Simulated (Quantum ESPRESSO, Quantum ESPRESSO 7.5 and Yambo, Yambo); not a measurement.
# Excitons of BP (P6_3mc) on ever denser meshes

Aim: the absorption spectrum of BP (P6_3mc) with electron-hole interaction, and what each part of the kernel does.

Main program and level: Quantum ESPRESSO 7.5 and Yambo 5.3.0; LDA and many-body steps on it, plane waves.

## (1) The starting structure

Symmetry: P6_3mc, No. 186, hexagonal system. The conventional cell has a = 3.188 Å, b = 3.188 Å, c = 5.290 Å, α = 90.00°, β = 90.00°, γ = 120.00°. Nearest to B lie 4 P at 1.96 to 1.98 Å. Nearest to P lie 4 B at 1.96 to 1.98 Å. Farther neighbours are not listed.

As a file:

```cif
data_structure
_symmetry_space_group_name_H-M 'P6_3mc'
_symmetry_Int_Tables_number 186
_cell_length_a 3.1883
_cell_length_b 3.1883
_cell_length_c 5.2901
_cell_angle_alpha 90.000
_cell_angle_beta 90.000
_cell_angle_gamma 120.000
_cell_volume 46.57
loop_
_atom_site_label
_atom_site_type_symbol
_atom_site_symmetry_multiplicity
_atom_site_Wyckoff_symbol
_atom_site_fract_x
_atom_site_fract_y
_atom_site_fract_z
_atom_site_occupancy
B1 B 2 b 0.66667 0.33333 0.50041 1
P1 P 2 b 0.66667 0.33333 0.87459 1
```

The cell and positions are those that the Materials Project relaxed with its own functionals (PBE, PBE+U or r2SCAN), kept fixed. This is not the form that BP usually takes at ambient conditions.

## (2) Empty states on the mesh, 6×6×4 mesh, 76 bands

This step: Quantum ESPRESSO 7.5; DFT, LDA, plane waves, norm-conserving pseudopotentials.

The sums over transitions need many empty states on a uniform mesh; this step solves for them.

Contents of pw.in:

```
&control
  calculation = 'nscf'
  prefix = 'x'
  outdir = 'o'
  pseudo_dir = 'pseudo'
/
&system
  ibrav = 0
  nat = 4
  ntyp = 2
  ecutwfc = 68.0
  nbnd = 76
  force_symmorphic = .true.
/
&electrons
  conv_thr = 1e-9
  electron_maxstep = 80
  diago_full_acc = .true.
  diago_thr_init = 5e-6
/
ATOMIC_SPECIES
  B 10.81 B.upf
  P 30.974 P.upf
CELL_PARAMETERS angstrom
  3.1883156361 0.0000000000 0.0000000000
  -1.5941578181 2.7611623362 0.0000000000
  0.0000000000 0.0000000000 5.2900735300
ATOMIC_POSITIONS crystal
  B 0.6666666667 0.3333333333 0.5004073400
  B 0.3333333333 0.6666666667 0.0004073400
  P 0.6666666667 0.3333333333 0.8745926600
  P 0.3333333333 0.6666666667 0.3745926600
K_POINTS automatic
  6 6 4 0 0 0
```

Command:

```
> OMP_NUM_THREADS=1 mpirun -n 4 pw.x -nk 4 -in pw.in > pw.out
```

What it wrote:

```text
Program PWSCF v.7.5 starts

     This program is part of the open-source Quantum ESPRESSO suite
     for quantum simulation of materials; please cite
         "P. Giannozzi et al., J. Phys.:Condens. Matter 21 395502 (2009);
         "P. Giannozzi et al., J. Phys.:Condens. Matter 29 465901 (2017);
         "P. Giannozzi et al., J. Chem. Phys. 152 154105 (2020);
     in publications or presentations arising from this work. More details at

     Atomic positions and unit cell read from directory:
     o/x.save/

     Message from routine setup:
[...]
k = 0.0000 0.0000-0.3013 (  2966 PWs)   bands (ev):

[...]
58.7381  58.7381  59.4750  59.4750  62.2804  62.2804  62.2804  62.2804
    63.9666  63.9666  66.8052  66.8052  67.6393  67.6393  67.6393  67.6393
    71.1831  71.1831  71.1831  71.1832

          k = 0.0000 0.1925 0.0000 (  2964 PWs)   bands (ev):

     [... further k-points ...]

     highest occupied, lowest unoccupied level (ev):     9.3735   10.2985

     XML data file, pseudopotentials, collected wavefunctions

=------------------------------------------------------------------------------=
   JOB DONE.
=------------------------------------------------------------------------------=
```

The job ended after 9 s (4 MPI ranks of Arm Neoverse V1, shared host; peak memory 0.27 GiB; 36 s of CPU time).

Numbers from this step:

```yaml
gap: 0.9250 eV
k_of_the_valence_top: 0, 0, 0
k_of_the_conduction_bottom: 0.3333, 0.3333, 0
least_direct_gap: 2.730 eV
k_points_computed: 24
lowest_point_of_the_top_converged_band_above_the_valence_top: 59.6559 eV
```

On this mesh the gap is 0.925 eV.

The density comes from a self-consistent run that is not shown.

## (3) Conversion and set-up

This step: Yambo 5.3.0; conversion and set-up on LDA, plane waves, norm-conserving pseudopotentials.

The states are converted to the many-body program's format and the q mesh is built.

Command:

```
> (cd o/x.save; p2y > p2y.log; mv SAVE ../..); yambo > setup.log
```

What it wrote:

```text
 Yambo, version 5.3.0

 [02] CORE Variables Setup
 =========================

  [02.01] Unit cells
  ==================

  Cell kind             :  HCP
  Atoms in the cell     :  B  P
  number of B  atoms    :  2
  number of P  atoms    :  2

  List of atomic masses
  Mass of B     :  10.81000
  Mass of P     :  30.97400

  List of atomic coordinates    : [cc]
  B1       :  3.012522  1.739280  5.002467  order 1
  B2       : -0.36424E-09   3.4786      0.40721E-02  order 2
  P1       :  3.012522  1.739280  8.743119  order 3
[...]
Q [ 1]         [rlu]:  0.000000  0.000000  0.000000
 Q [ 2]         [rlu]:  0.000000  0.000000  0.250000
 Q [ 3]         [rlu]:  0.000000  0.000000 -0.500000
[...]
Q [ 8]         [rlu]: -0.42605E-16  0.33333      0.25000
 Q [ 9]         [rlu]: -0.42605E-16  0.33333     -0.50000
 Q [10]         [rlu]:  0.63907E-16 -0.50000       0.0000
     [... 12 further rows ...]
 Q [23]         [rlu]:  0.42605E-16 -0.33333      0.25000
 Q [24]         [rlu]: -0.166667 -0.333333  0.250000

  [03.01] X indexes
  =================

   [03.01.01] Sigma indexes
   ========================

 [06] Game Over & Game summary
```

## (4) Screening and self-energy, 6×6×4 mesh, 76 bands, screening to 122.5 eV

G0W0 replaces the xc potential by the self-energy, built once from these orbitals. Only a window of levels is corrected, while the sums run over the empty bands that the input names.

This step: G0W0 on LDA, plane waves, norm-conserving pseudopotentials.

Contents of gw1.in:

```
HF_and_locXC
gw0
dyson
ppa
em1d
rim_cut
RandQpts= 1000000
RandGvec= 1 RL
EXXRLvcs= 68 Ry
VXCRLvcs= 272 Ry
Chimod= "HARTREE"
% BndsRnXp
 1 | 76 |
%
NGsBlkXp= 9 Ry
% LongDrXp
 1 | 1 | 1 |
%
% GbndRnge
 1 | 76 |
%
DysSolver= "n"
ExtendOut
PPAPntXp= 27.21138 eV
% QPkrange
 1 | 24 | 4 | 13 |
%
```

Command:

```
> OMP_NUM_THREADS=1 mpirun -n 4 yambo -F gw1.in -J gw1 -C gw1 > gw1.log
```

What it wrote:

```text
 Yambo, version 5.3.0

 [02] CORE Variables Setup
 =========================

  [... cell, symmetries and grids as in the set-up ...]

  [02.05] Energies & Occupations
  ==============================

  [X] === General ===
  [X] Electronic Temperature                        :  0.000000  0.000000 [eV K]
  [X] Bosonic    Temperature                        :  0.000000  0.000000 [eV K]
  [X] Finite Temperature mode                       : no
  [X] El. density                                   :  0.34356E+24 [cm-3]
[...]
Sc/G damping                                     :  0.100000 ev
   Sc bands terminator                              : no
   Sx RL components                                 :  2985

   QP @ state[ 1 ] K range                          :   1  24
   QP @ state[ 1 ] b range                          :   4  13
   GF energies kind                                 : Slater exchange(X)+Perdew & Wang(C)
   GF WF`s kind                                     : Slater exchange(X)+Perdew & Wang(C)
   Xs energies kind                                 : Slater exchange(X)+Perdew & Wang(C)
   Xs WF`s kind                                     : Slater exchange(X)+Perdew & Wang(C)

 [11] Game Over & Game summary
```

This step gave:

| Quantity | Value |
| --- | --- |
| G0W0 gap on the mesh | 1.700 eV |
| starting gap on the mesh | 0.9250 eV |
| k of the valence top | 0, 0, 0 |
| k of the conduction bottom | 0.3333, 0.3333, 0 |
| least direct G0W0 gap on the computed points | 3.555 eV |

The gap on the mesh goes from 0.92 eV to 1.70 eV, a correction of +0.77 eV.

The gap opens by 0.775 eV; the next steps shift the empty bands rigidly by 0.825 eV, the correction at the start's least direct gap.

## (5) Excitons

Light makes an electron and a hole together. The Bethe-Salpeter equation adds their screened attraction and their exchange, in a window of bands around the gap.

This step: Bethe-Salpeter equation on LDA with a scissors shift, plane waves, norm-conserving pseudopotentials.

Contents of bse3.in:

```
optics
bss
bse
em1s
dipoles
rim_cut
RandQpts= 1000000
RandGvec= 1 RL
Chimod= "HARTREE"
BSKmod= "SEX"
BSEmod= "resonant"
BSSmod= "d"
BSENGexx= 30 Ry
BSENGBlk= 6 Ry
% BSEQptR
 1 | 1 |
%
% BSEBands
 3 | 14 |
%
% BEnRange
 0 | 9 | eV
%
% BDmRange
 0.1 | 0.1 | eV
%
BEnSteps= 181
% BLongDir
 1 | 0 | 0 |
%
% BndsRnXs
 1 | 39 |
%
NGsBlkXs= 6 Ry
% LongDrXs
 1 | 1 | 1 |
%
% KfnQP_E
 0.825 | 1.0 | 1.0 |
%
WRbsWF
```

Command:

```
> OMP_NUM_THREADS=1 mpirun -n 4 yambo -F bse3.in -J bse3 -C bse3 > bse3.log
```

What it wrote:

```text
 Yambo, version 5.3.0

 [02] CORE Variables Setup
 =========================

  [... cell, symmetries and grids as in the set-up ...]

  [02.05] Energies & Occupations
  ==============================

  [X] === General ===
  [X] Electronic Temperature                        :  0.000000  0.000000 [eV K]
  [X] Bosonic    Temperature                        :  0.000000  0.000000 [eV K]
  [X] Finite Temperature mode                       : no
  [X] El. density                                   :  0.34356E+24 [cm-3]
  [X] Fermi Level                                   :  9.373472 [eV]

  [X] === Gaps and Widths ===
  [X] Conduction Band Min                           :  0.924998 [eV]
  [X] Valence Band Max                              :  0.000000 [eV]
  [X] Filled Bands                                  :   8
  [X] Empty Bands                                   :    9   76
  [X] Direct Gap                                    :  2.729510 [eV]
  [X] Direct Gap localized at k                     :  1
  [X] Indirect Gap                                  :  0.924998 [eV]
  [X] Indirect Gap between kpts                     :   1  19
  [X] Last valence band width                       :  4.813352 [eV]
  [X] 1st conduction band width                     :  2.849496 [eV]

 [03] Transferred momenta grid and indexing
 ==========================================

 [BZ sampling] Q-grid is User defined and/or read from the database

 IBZ Q-points                                      :  24
 BZ  Q-points                                      :  144

 K/Q-points units:
 rlu = crystal or reduced units; cc = cartesian coordinates; iku = interal k-units

 Q [ 1]         [rlu]:  0.000000  0.000000  0.000000
 Q [ 2]         [rlu]:  0.000000  0.000000  0.250000
 Q [ 3]         [rlu]:  0.000000  0.000000 -0.500000
 Q [ 4]         [rlu]: -0.21302E-16  0.16667       0.0000
 Q [ 5]         [rlu]: -0.21302E-16  0.16667      0.25000
 Q [ 6]         [rlu]: -0.21302E-16  0.16667     -0.50000
 Q [ 7]         [rlu]: -0.42605E-16  0.33333       0.0000
 Q [ 8]         [rlu]: -0.42605E-16  0.33333      0.25000
 Q [ 9]         [rlu]: -0.42605E-16  0.33333     -0.50000
 Q [10]         [rlu]:  0.63907E-16 -0.50000       0.0000
     [... 12 further rows ...]
 Q [23]         [rlu]:  0.42605E-16 -0.33333      0.25000
 Q [24]         [rlu]: -0.166667 -0.333333  0.250000

  [03.01] X + BSE indexes
  =======================

   [03.01.01] Sigma indexes
   ========================

 [04] Coloumb potential Random Integration (RIM)
 ===============================================

  [04.01] RIM initialization
  ==========================

  * Diagonal components only detected *

  8 x (sBL volume)        :  0.043849 [a.u.]
  sBZ random points       :  1000000
  Points outside the sBZ  :   7980387
  RL volume               :  0.789274 [a.u.]
  Integrated volume       :  0.791214 [a.u.]

  [04.02] RIM integrals
  =====================

  Gamma point sphere radius             :  0.063964 [a.u.]
  Points outside the sphere             :   800056
  [Int_sBZ(q=0) 1/q^2]*(Vol_sBZ)^(-1/3) =:  7.692461
                                 should be <:  7.795600

  Summary of Coulomb integrals for non-metallic bands |Q|[au] RIM/Bare

  Q [1] 0.100000E-4 0.986770 * Q [2] 0.157130 0.983800
  Q [4] 0.200696 1.089772 * Q [5] 0.254889 1.048005
  Q [22] 0.254889 1.047014 * Q [3] 0.314260 1.005531
  Q [13] 0.347615 1.032401 * Q [6] 0.372878 1.013889
  Q [14] 0.381479 1.024665 * Q [7] 0.401391 1.024728
  Q [23] 0.431051 1.019655 * Q [8] 0.431051 1.020052
[...]
Q [18] 0.617017 1.010210 * Q [11] 0.622253 1.011014
  Q [12] 0.679167 1.008954 * Q [19] 0.695230 1.009963
  Q [20] 0.712765 1.009290 * Q [21] 0.762957 1.007970

 [WARNING] [Xs] User bands 1-39 break level degeneracy

 [05] External/Internal QP corrections
 =====================================

 [QP_apply] Action to be applied: USER defined scissor

  [05.01]  QP corrections report
  ==============================

  [K+QP] === General ===
[...]
[K+QP] Filled Bands                               :   8
  [K+QP] Empty Bands                                :    9   76
  [K+QP] Direct Gap                                 :  3.554510 [eV]
  [K+QP] Direct Gap localized at k                  :  1
  [K+QP] Indirect Gap                               :  1.749998 [eV]
  [K+QP] Indirect Gap between kpts                  :   1  19
  [K+QP] Last valence band width                    :  4.813352 [eV]
  [K+QP] 1st conduction band width                  :  2.849496 [eV]

  [coarse-grid] Minimum Bare Gap        [ev]:  0.924998
  [coarse-grid] Minimum Gap Correction  [ev]:  0.825000

  Eqp @ K [ 1]
   -15.7450     -12.5032     -9.35030     -2.10744     -2.10744    -0.436521    -0.559862E-8   0.00000
    3.55451   3.55451   3.99957   4.03436   6.56680   6.56680   8.57665  10.09613
  Eqp @ K [ 2]
  -15.46945 -13.42827  -7.92082  -2.26487  -1.89007  -1.89007  -0.46930  -0.46930
    4.00812   4.00812   4.17028   4.55480   6.01365   6.01365   9.23038  10.90415
  Eqp @ K [ 3]
  -14.66148 -14.66147  -5.22879  -5.22878  -1.28220  -1.28220  -1.28219  -1.28219
    4.49157   4.49158   4.95730   4.95730   4.95730   4.95730  10.84705  10.84706
  Eqp @ K [ 4]
[...]
Eqp @ K [ 5]
[...]
Eqp @ K [ 6]
[...]
Eqp @ K [ 7]
[...]
Eqp @ K [ 8]
[...]
Eqp @ K [ 9]
[...]
3.53470   4.70651   4.82818   6.44114   6.76086   9.18680  10.01358  11.10997
     [... 5 further rows ...]
    2.39248   3.98715   4.27294   6.24802   7.43950   8.71410  10.07547  11.21166
    3.53470   4.70651   4.82818   6.44114   6.76086   9.18680  10.01358  11.10998

 [06] Dipoles
 ============

  [06.01] Setup: observables and procedures
  =========================================

  [WARNING] [x,Vnl] slows the Dipoles computation. To neglect it rename the ns.kb_pp file

  [WARNING] [r,Vnl^pseudo] included in position and velocity dipoles.

  [WARNING] In case H contains other non local terms, these are neglected

 [07] Static Dielectric Matrix
 =============================

 [WR./bse3//ndb.em1s]------------------------------------------------------------
  Brillouin Zone Q/K grids (IBZ/BZ)                :   24  144   24  144
  RL vectors                                       :   3887 [WF]
  Coulomb cutoff potential                         : none
  Electronic Temperature                           :  0.000000 [K]
  Bosonic    Temperature                           :  0.000000 [K]
  Static diel. fun.  energies                      : Slater exchange(X)+Perdew & Wang(C)
  wavefunctions                                    : Slater exchange(X)+Perdew & Wang(C)
  Global Gauge                                     : length
  X matrix size                                    :   97
  X band range                                     :    1   39
  X e/h energy range                               : -1.000000 -1.000000 [eV]
  X Time ordering                                  : T
  X Hxc Kernel                                     : HARTREE
  X Drude frequency                                :  0.000000  0.000000
  X poles                                          :  100.0000 [o/o]
  RL vectors in the sum                            :   3887
  [r,Vnl] included                                 : yes
  Field direction                                  :  0.577350E-5  0.577350E-5  0.577350E-5
  BZ energy Double Grid                            : no
  BZ energy DbGd points                            : 0
  BZ Q point size factor                           : -1.000000
  X Optical Averaged directions                    : none

 [08] Bethe Salpeter Equation driver
 ===================================

  [08.01] Bethe Salpeter Equation @q1
  ===================================

   [08.01.01] Transition pre-analysis @q1
   ======================================

   [08.01.02] Transition Groups build-up @q1
   =========================================

   [BSK] Transition groups (total):   48
   [BSK] Size (resonant):   5184
   [BSK]         (total):   5184
   [BSK] N. of matrices :  1

   [08.01.03] Loading Dipoles @q1
   ==============================

   [08.01.04] Independent Particles properties @q1
   ===============================================

   ==========================================================

   [BSE] Exchange components :   893
   [BSE] Correlation components :    97   451

    [08.01.05.01] Screened interaction header I/O
    =============================================

    [08.01.05.02] Main kernel loop
    ==============================

    [08.01.05.03] Wave-Function Phases
    ==================================

    [BSE] WF phases found       :  76.85185 [o/o]

   [08.01.06] BSE solver(s) @q1
   ============================

   [08.01.07] Diago Solver @q1
   ===========================

 [11] Game Over & Game summary
```

This step gave:

```
transitions in the window                                      : 5184
direct gap of the transition levels                            : 3.555 eV
lowest state                                                   : 3.340 eV
first strong exciton (over a fiftieth of the strongest listed) : 3.784 eV
binding of the lowest state below the direct gap               : 0.2143 eV
Coulomb term of one mesh cell                                  : 0.2238 eV
```

The binding is 0.96 times the screened Coulomb term of one mesh cell (0.22 eV), so it is not shown settled.

The lowest state lies at 3.340 eV, 0.214 eV under the direct gap.

Lines within 3 meV are set at the lowest of them, and the highest group, which the list may cut short, is left out. Exciton lines, with heights relative to the strongest:

```csv
position (eV),lines merged,"strength, relative"
3.340,1,0.0
3.350,2,0.0
3.361,1,0.0
3.573,1,0.0
3.576,2,0.0
3.593,2,0.6
3.602,1,0.0
3.766,2,0.0
3.771,1,0.0
3.784,2,54
3.799,2,100
3.832,5,0.1
```

The ε₂ has structure finer than the step of the table below, so its rows give means over 0.25 eV, whole bins alone (the curve runs from 0 to 9 eV). Peaks (eV: height): BSE 5.450: 98.6; no electron-hole interaction 6.050: 59.8.

Field along x; broadening 0.1 eV; transition window only. Limits: finite bands, cutoff and mesh; exciton not shown settled in the k mesh. The ε₂ by photon energy; means over each step:

```csv
photon energy (eV),BSE,no electron-hole interaction
0.25,0.0817,0.0651
0.50,0.0898,0.0707
0.75,0.0991,0.0772
1.00,0.110,0.0846
1.25,0.123,0.0932
1.50,0.138,0.103
1.75,0.157,0.115
2.00,0.180,0.129
2.25,0.209,0.147
2.50,0.246,0.168
2.75,0.297,0.195
3.00,0.369,0.230
3.25,0.488,0.280
3.50,0.795,0.363
3.75,2.14,0.605
4.00,1.91,1.42
4.25,1.83,1.22
4.50,3.27,1.13
4.75,8.99,1.86
5.00,10.6,4.37
5.25,31.4,4.34
5.50,78.3,7.62
5.75,42.4,29.8
6.00,22.2,54.5
6.25,23.9,44.4
6.50,14.5,37.5
6.75,9.01,21.1
7.00,5.35,15.6
7.25,5.32,7.88
7.50,5.51,7.43
7.75,4.37,7.33
8.00,4.59,5.71
8.25,6.65,5.81
8.50,5.47,7.66
8.75,3.32,6.76
```

(Continued in part 2 of 4.)

[Paths, hosts, dates, memory and timing lines, banners, echoed tables and standing remarks are left out of the program output.]

[Logs are printed without paths, hosts, clocks, repeated set-up lines and the standing remarks that a program may print on its own settings, such as how far it seeks lower states.]

[Runs of the session that timed out or met a known fault of the program may be left out.]

[Hosts, paths, dates, database ids (printed as entryN), source tags and the programs' standing remarks are cut or masked in the printed files.]
